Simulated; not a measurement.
## A convergence test on Mg2Ge (Fm-3m): wavefunction cutoff

Aim: see how gap, energy and time of Mg2Ge (Fm-3m) follow the wavefunction cutoff.

Calculated with an electronic-structure code; DFT, PBE, plane waves, PAW; PAW set soft_1.

The database entry behind the starting cell differs from later determinations by our own check (0.1 to 0.3 % short, probably kX units), so it need not match the best structure at ambient conditions.

### Step 1. Starting point

The structure is cubic, space group Fm-3m (No. 225). Conventional cell: a = 6.378 Å, b = 6.378 Å, c = 6.378 Å, α = 90.00°, β = 90.00°, γ = 90.00°. Mg has 4 Ge at 2.76 Å nearest. Nearest to Ge lie 8 Mg at 2.76 Å. Farther neighbours are not listed.

The cell and positions come from the Crystallography Open Database and are kept as given unless a step says otherwise.

### Step 2. Wavefunction cutoff: 190 eV

Contents of input.yaml:

```yaml
crystal:
  lattice:
    - [0.0, 3.189, 3.189]
    - [3.189, 0.0, 3.189]
    - [3.189, 3.189, 0.0]
  atoms:
    - { symbol: Mg, position: [0.25, 0.25, 0.25] }
    - { symbol: Mg, position: [0.75, 0.75, 0.75] }
    - { symbol: Ge, position: [0.0, 0.0, 0.0] }
kpoints:
  mp_grid: { grid: [6, 6, 6] }
  band_path:
    path:
      - [0.0, 0.0, 0.0]
      - [0.5, 0.0, 0.5]
      - [0.625, 0.25, 0.625]
      - [0.375, 0.375, 0.75]
      - [0.5, 0.5, 0.5]
      - [0.5, 0.25, 0.75]
    npoints: 1
hamiltonian:
  xc: pbe
  pseudopotentials: { kind: paw, paw: { folder: soft_1 } }
scf:
  occupations: { method: fermi_dirac, width: 0.02 }
  n_extra_bands: 5
  max_iter: 80
output:
  eigenvalues: true
basis:
  ecutwfc: 190.0
```

Run with:

```console
> dft run input.yaml --threads 24 --pin off --max-ram 82944MiB --backend cuda --events-out ev --progress --plain --runs-dir out --devices 1 --max-vram 78GiB
```

Numbers of over 12 decimals in the logs are rounded to 6 here.

What it wrote:

```text
Warning: basis.ecutwfc = 190 eV is below the records' recommended 420 eV, and the density's cutoff is lower with it unless basis.ecutrho_ratio is high enough to keep the records' density cutoff: compare with a run at a higher cutoff
scf.n_extra_bands = 5 over 17 filled bands (N_el = 34.0): the run solves 22 bands
GPUs: using 1 of 1 available (devices: 1).
Engine: dft, aarch64-unknown-linux-gnu
Pseudopotentials: kind: paw
Pseudopotential: Mg, paw, valence charge 10, recommended cutoff 420 eV (normal), soft_1/Mg.paw
Pseudopotential: Ge, paw, valence charge 14, recommended cutoff 420 eV (normal), soft_1/Ge.paw
Functional definition: PBE
  parameter kappa = 0.804
  parameter beta = 0.066725
  exchange = pbe_x(kappa = kappa, mu = beta*pi^2/3)
  correlation = pbe_c(beta = beta)
device memory: the entry about to start is reckoned to put 0.7 GiB on a device that reports 182.5 GiB free (of which the cap on the GPU budget leaves the run 78.0 GiB)
GPU FFT provider: cuFFT
GPU libraries: cuBLAS 13.8.1, cuFFT 12.4.0, cuSOLVER 12.3.2
GPU matrix products: emulated (plane waves: as basis.precision tells), large ones in fixed point in workspaces of 1.00 GiB
Crystal: 3 atoms, lattice volume = 64.862 Å³
Basis set: ecut = 190 eV, 387 PW (Γ)
Bands: 22, of which v1, the nominal top of the filled ones, is band 17 counted from 1 (16 counted from 0)
Symmetry: 48 space group operations
Space group: Fm-3m (ITA 225), of the structure as read, at distance tolerance 4.0e-5 Å
k-points: 16 of 216
Non-local potential: Mg, projectors of the file, l = 0: 3, l = 1: 2, l = 2: 1
Non-local potential: Ge, projectors of the file, l = 0: 2, l = 1: 2, l = 2: 3, l = 3: 1
PAW form: soft (Blöchl's): semilocal exchange-correlation on the pseudo side does not see the compensation charge
PAW one-centre angular grid: Mg, 110 points (default); XC on 64 Gauss nodes
PAW one-centre angular grid: Ge, 590 points (default); XC on 64 Gauss nodes
Initial density: superposition of atomic densities (chi_scale 0.1, normalization cell, long waves kept (reshape's long-wave potential 0.00 eV rms))
Initial wavefunctions: pseudopotential atomic-orbital guess
GPU buffer pool allocated for 13824 grid points (all kernels)
GPU transforms: local potential and band sums: pruned to the plane-wave sphere, on 24×24×24
Functional: x = pbe(κ = 0.804, μ = 0.219515), c = pbe(β = 0.066725)
SCF iter   1: F=—  HF=-8133.028312 eV  |F-HF|=—  |Δ(HF+E_count)|=         —  Δρ=5.04e-2  dr2=1.01e0  ethr=3.10e-3  ⟨swp⟩=4.6  Hψ=1384  notcnv=0
preconditioner: auto → none  [insulator: Δε(μ)=0.222 eV  Ē_g=8.176 eV  σ=0.020 eV  W_gap=0.99  n_scr=14 (ndim 8)  ℏωp=13.0 eV  f_vac=0.006  D(μ)=0.01/eV (n_scr^D=0)  ε∞_Penn≈3.5]
SCF iter   2: F=—  HF=-8131.284623 eV  |F-HF|=—  |Δ(HF+E_count)|=    1.74e0  Δρ=1.52e-2  dr2=1.72e-1  ethr=2.98e-3  ⟨swp⟩=2.0  Hψ=704  notcnv=0
SCF iter   3: F=—  HF=-8131.224761 eV  |F-HF|=—  |Δ(HF+E_count)|=   5.99e-2  Δρ=6.58e-3  dr2=2.10e-2  ethr=5.06e-4  ⟨swp⟩=2.1  Hψ=578  notcnv=0
SCF iter   4: F=—  HF=-8131.223508 eV  |F-HF|=—  |Δ(HF+E_count)|=   1.25e-3  Δρ=2.57e-3  dr2=2.04e-3  ethr=6.18e-5  ⟨swp⟩=2.1  Hψ=706  notcnv=0
SCF iter   5: F=—  HF=-8131.224191 eV  |F-HF|=—  |Δ(HF+E_count)|=   6.82e-4  Δρ=3.36e-4  dr2=2.50e-5  ethr=6.00e-6  ⟨swp⟩=2.0  Hψ=417  notcnv=0
SCF iter   6: F=—  HF=-8131.224268 eV  |F-HF|=—  |Δ(HF+E_count)|=   7.70e-5  Δρ=2.88e-5  dr2=3.92e-7  ethr=7.36e-8  ⟨swp⟩=2.0  Hψ=496  notcnv=0
SCF iter   7: F=-8131.224267 eV  HF=-8131.224267 eV  |F-HF|=2.45e-9  |Δ(HF+E_count)|=   1.64e-7  Δρ=2.91e-6  dr2=4.31e-9  ethr=2.94e-10  ⟨swp⟩=3.1  Hψ=1171  notcnv=0
SCF 1 converged in 7 iterations: F = -8131.224267 eV  dr2 = 4.31e-9
[...]
device memory: the entry about to start is reckoned to put 1.4 GiB on a device that reports 182.5 GiB free (of which the cap on the GPU budget leaves the run 78.0 GiB)
NSCF: frozen V_eff on 6 k-points
SCF converged after 7 iterations
Free energy (F): -8131.224267 eV
Harris-Foulkes:  -8131.224267 eV  (|F-HF|=2.45e-9)
Internal energy: -8131.224130 eV  (E = F + TS)
E sigma→0 (E₀):  -8131.224199 eV
Entropy (-TS):   -0.000137 eV (-0.046 meV/atom)
Fermi energy:    6.934489 eV
--- Per-component energies (eV) ---
  E_band       = -915.746589
  E_kinetic    = 261.905766
  E_local      = -5689.325388  (includes V_loc(G=0)·N_el)
  E_nonlocal   = 637.542635
  E_hartree    = 2251.973721
  E_xc         = -128.981071
  E_vxc        = -139.014683  (∫ρ·V_xc dr)
  E_paw        = -2661.847871  (= ΣΔE_a)
  E_vpaw       = -490.843945  (= ΣTr[D̂ρ^β])
  E_aug_tail   = 0.038628  (compensation charges beyond the density's cutoff)
  E_ewald      = -2802.530551
  E_smearing   = -0.000137  (= −TS)
  E_closure    = 0.000000  (closes the sum)
  Σ components = -8131.224267   (vs F -8131.224267, Δ=0.00e0)
--- Band table (eV; the first three rows and the last of 16) ---
  k-point 0: bands = [... 13 lower, -3.0121, 6.8626, 6.8626, 6.8626, 7.6700, 9.7777, 9.7777, 9.7777, ... 1 higher]
  k-point 1: bands = [... 13 lower, -2.7896, 4.8988, 6.6171, 6.6171, 8.3900, 10.1986, 10.1986, 10.6281, ... 1 higher]
  k-point 2: bands = [... 13 lower, -2.2249, 2.8974, 6.2555, 6.2555, 7.9999, 10.0009, 10.0009, 11.9407, ... 1 higher]
  k-point 15: bands = [... 13 lower, -1.3688, 2.7185, 3.7967, 4.2717, 8.6040, 9.2425, 11.8597, 12.4314, ... 1 higher]
```

The job ended after 1.3 s (1 × NVIDIA GB200 (shared by 2 runs) with 24 threads of Arm Neoverse V2, shared host; peak memory 1 GiB; 1.5 s of CPU time).

Numbers from this step:

```yaml
gap: 0.1437 eV
valence_top_at: Γ
conduction_bottom_at: X
least_direct_gap: 0.8073 eV
```

The gap is indirect, with the least direct gap 0.66 eV higher.

### Step 3. Wavefunction cutoff: 290 eV

input.yaml: that of step 2 with these lines changed.

```diff
@@ -24,3 +24,3 @@
 scf:
-  occupations: { method: fermi_dirac, width: 0.02 }
+  occupations: { method: fixed }
   n_extra_bands: 5
@@ -30,2 +30,2 @@
 basis:
-  ecutwfc: 190.0
+  ecutwfc: 290.0
```

What it wrote:

```text
[...]
GPUs: using 1 of 1 available (devices: 1).
[...]
GPU FFT provider: cuFFT
GPU libraries: cuBLAS 13.8.1, cuFFT 12.4.0, cuSOLVER 12.3.2
[...]
Crystal: 3 atoms, lattice volume = 64.862 Å³
Basis set: ecut = 290 eV, 725 PW (Γ)
Bands: 22, of which v1, the nominal top of the filled ones, is band 17 counted from 1 (16 counted from 0)
[... 1 set-up line as in the run before ...]
[...]
--- Band table (eV; the first three rows and the last of 16) ---
  k-point 0: bands = [... 13 lower, -2.8629, 6.8967, 6.8967, 6.8967, 7.9467, 9.7301, 9.7301, 9.7301, ... 1 higher]
  k-point 1: bands = [... 13 lower, -2.6335, 4.9794, 6.6446, 6.6446, 8.5247, 10.1400, 10.1400, 10.6688, ... 1 higher]
  k-point 2: bands = [... 13 lower, -2.0451, 2.9607, 6.2934, 6.2934, 8.1002, 9.9396, 9.9396, 11.9943, ... 1 higher]
  k-point 15: bands = [... 13 lower, -1.1339, 2.7480, 3.8364, 4.3202, 8.6252, 9.2091, 11.9048, 12.3719, ... 1 higher]
[key lines of the parts left out:]
SCF converged after 7 iterations
Free energy (F): -8143.220481 eV
Fermi energy:    6.896714 eV
```

It took 1.8 s on 1 × NVIDIA GB200 (shared by 2 runs) with 24 threads; peak memory 1 GiB.

This step gave:

```
gap                  : 0.1397 eV
valence top at       : Γ
conduction bottom at : X
least direct gap     : 1.050 eV
```

The gap is 0.140 eV, −0.004 eV from the run before at this level.

### Step 4. Wavefunction cutoff: 420 eV (the default)

input.yaml, the sections that differ from step 3:

```yaml
kpoints:
  mp_grid: { grid: [6, 6, 6] }
  band_path:
    path:
      - [[0.0, 0.0, 0.0], [0.5, 0.0, 0.5], [0.625, 0.25, 0.625]]
      - [[0.375, 0.375, 0.75], [0.0, 0.0, 0.0], [0.5, 0.5, 0.5], [0.5, 0.25, 0.75], [0.5, 0.0, 0.5]]
    npoints: 10
scf:
  occupations: { method: fermi_dirac, width: 0.02 }
  n_extra_bands: 5
# crystal, hamiltonian, output: as in step 3
# basis: removed
```

What it wrote:

```text
[...]
GPUs: using 1 of 1 available (devices: 1).
[...]
GPU FFT provider: cuFFT
GPU libraries: cuBLAS 13.8.1, cuFFT 12.4.0, cuSOLVER 12.3.2
[...]
Crystal: 3 atoms, lattice volume = 64.862 Å³
Basis set: ecut = 420 eV, 1243 PW (Γ)
Bands: 22, of which v1, the nominal top of the filled ones, is band 17 counted from 1 (16 counted from 0)
[... 1 set-up line as in the run before ...]
[...]
--- Band table (eV; the first three rows and the last of 16) ---
  k-point 0: bands = [... 13 lower, -2.8605, 6.8954, 6.8954, 6.8954, 7.9526, 9.7181, 9.7181, 9.7181, ... 1 higher]
  k-point 1: bands = [... 13 lower, -2.6313, 4.9794, 6.6430, 6.6430, 8.5231, 10.1248, 10.1248, 10.6589, ... 1 higher]
  k-point 2: bands = [... 13 lower, -2.0420, 2.9614, 6.2935, 6.2935, 8.0966, 9.9291, 9.9291, 11.9931, ... 1 higher]
  k-point 15: bands = [... 13 lower, -1.1304, 2.7458, 3.8349, 4.3210, 8.6206, 9.1945, 11.8982, 12.3479, ... 1 higher]
[key lines of the parts left out:]
SCF converged after 7 iterations
Free energy (F): -8143.392146 eV
Fermi energy:    6.964857 eV
```

Run time: 1.1 s. Hardware: 1 × NVIDIA GB200 (shared by 2 runs) with 24 threads; peak memory 1.1 GiB; 1.9 s of CPU time.

Numbers from this step:

```yaml
gap: 0.1388 eV
valence_top_at: Γ
conduction_bottom_at: X
least_direct_gap: 1.057 eV
```

The gap is 0.139 eV, −0.001 eV from the run before at this level.

### Step 5. Wavefunction cutoff: 630 eV

input.yaml, the sections that differ from step 4:

```yaml
kpoints:
  mp_grid: { grid: [6, 6, 6] }
  band_path:
    path:
      - [0.0, 0.0, 0.0]
      - [0.5, 0.0, 0.5]
      - [0.625, 0.25, 0.625]
      - [0.375, 0.375, 0.75]
      - [0.5, 0.5, 0.5]
      - [0.5, 0.25, 0.75]
    npoints: 1
scf:
  occupations: { method: fixed }
  n_extra_bands: 5
  max_iter: 80
basis:
  ecutwfc: 630.0
# crystal, hamiltonian, output: as in step 4
```

What it wrote:

```text
[...]
GPUs: using 1 of 1 available (devices: 1).
[...]
GPU FFT provider: cuFFT
GPU libraries: cuBLAS 13.8.1, cuFFT 12.4.0, cuSOLVER 12.3.2
[...]
Crystal: 3 atoms, lattice volume = 64.862 Å³
Basis set: ecut = 630 eV, 2277 PW (Γ)
Bands: 22, of which v1, the nominal top of the filled ones, is band 17 counted from 1 (16 counted from 0)
[... 1 set-up line as in the run before ...]
[...]
--- Band table (eV; the first three rows and the last of 16) ---
  k-point 0: bands = [... 13 lower, -2.8602, 6.8958, 6.8958, 6.8958, 7.9529, 9.7174, 9.7174, 9.7174, ... 1 higher]
  k-point 1: bands = [... 13 lower, -2.6309, 4.9796, 6.6433, 6.6433, 8.5231, 10.1242, 10.1242, 10.6588, ... 1 higher]
  k-point 2: bands = [... 13 lower, -2.0415, 2.9615, 6.2937, 6.2937, 8.0966, 9.9286, 9.9286, 11.9932, ... 1 higher]
  k-point 15: bands = [... 13 lower, -1.1298, 2.7459, 3.8350, 4.3211, 8.6206, 9.1942, 11.8980, 12.3473, ... 1 higher]
[key lines of the parts left out:]
SCF converged after 7 iterations
Free energy (F): -8143.393479 eV
Fermi energy:    6.895774 eV
```

Run time: 1.5 s. Hardware: 1 × NVIDIA GB200 (shared by 2 runs) with 24 threads; peak memory 1.1 GiB; 1.6 s of CPU time.

Numbers from this step:

```
gap                  : 0.1385 eV
valence top at       : Γ
conduction bottom at : X
least direct gap     : 1.057 eV
```

The gap is 0.138 eV, as in the run before at this level.

### Step 6. The series

Differences are against the last row; a negative gap means that bands overlap, and a run with a band path holds that path's time. Times are wall times on 1 × NVIDIA GB200 (shared by 2 runs) with 24 threads of Arm Neoverse V2, shared host, good to a factor of about two.

| wavefunction cutoff | gap (eV) | direct gap (eV) | gap error (eV) | energy error (meV/atom) | irreducible k | time |
| --- | --- | --- | --- | --- | --- | --- |
| 190 eV | 0.144 | 0.807 | +0.005 | +4056.4 | 16 | 1.3 s |
| 290 eV | 0.140 | 1.050 | +0.001 | +57.7 | 16 | 1.8 s |
| 420 eV | 0.139 | 1.057 | +0.0004 | +0.4 | 16 | 1.1 s |
| 630 eV | 0.138 | 1.057 | +0.000 | +0.0 | 16 | 1.5 s |

### Step 7. Results

| Item | Value |
| --- | --- |
| 190 eV | 0.144 eV |
| 290 eV | 0.140 eV |
| 420 eV | 0.139 eV |
| 630 eV | 0.138 eV |

In words: The gap holds to 0.02 eV from 190 eV on, the cheapest setting tried. At 190 eV the gap is off by +0.005 eV and the energy by +4056 meV/atom.

[Paths, hosts, dates, memory and timing lines, banners, echoed tables and standing remarks are left out of the program output.]

[Logs are printed without paths, hosts, clocks, repeated set-up lines and the standing remarks that a program may print on its own settings, such as how far it seeks lower states.]

[Runs of the session that timed out or met a known fault of the program may be left out.]

[Cells called generated may have been cut or substituted from an entry of the Crystallography Open Database or the Materials Project.]

[Hosts, paths, dates, database ids (printed as entryN), source tags and the programs' standing remarks are cut or masked in the printed files.]
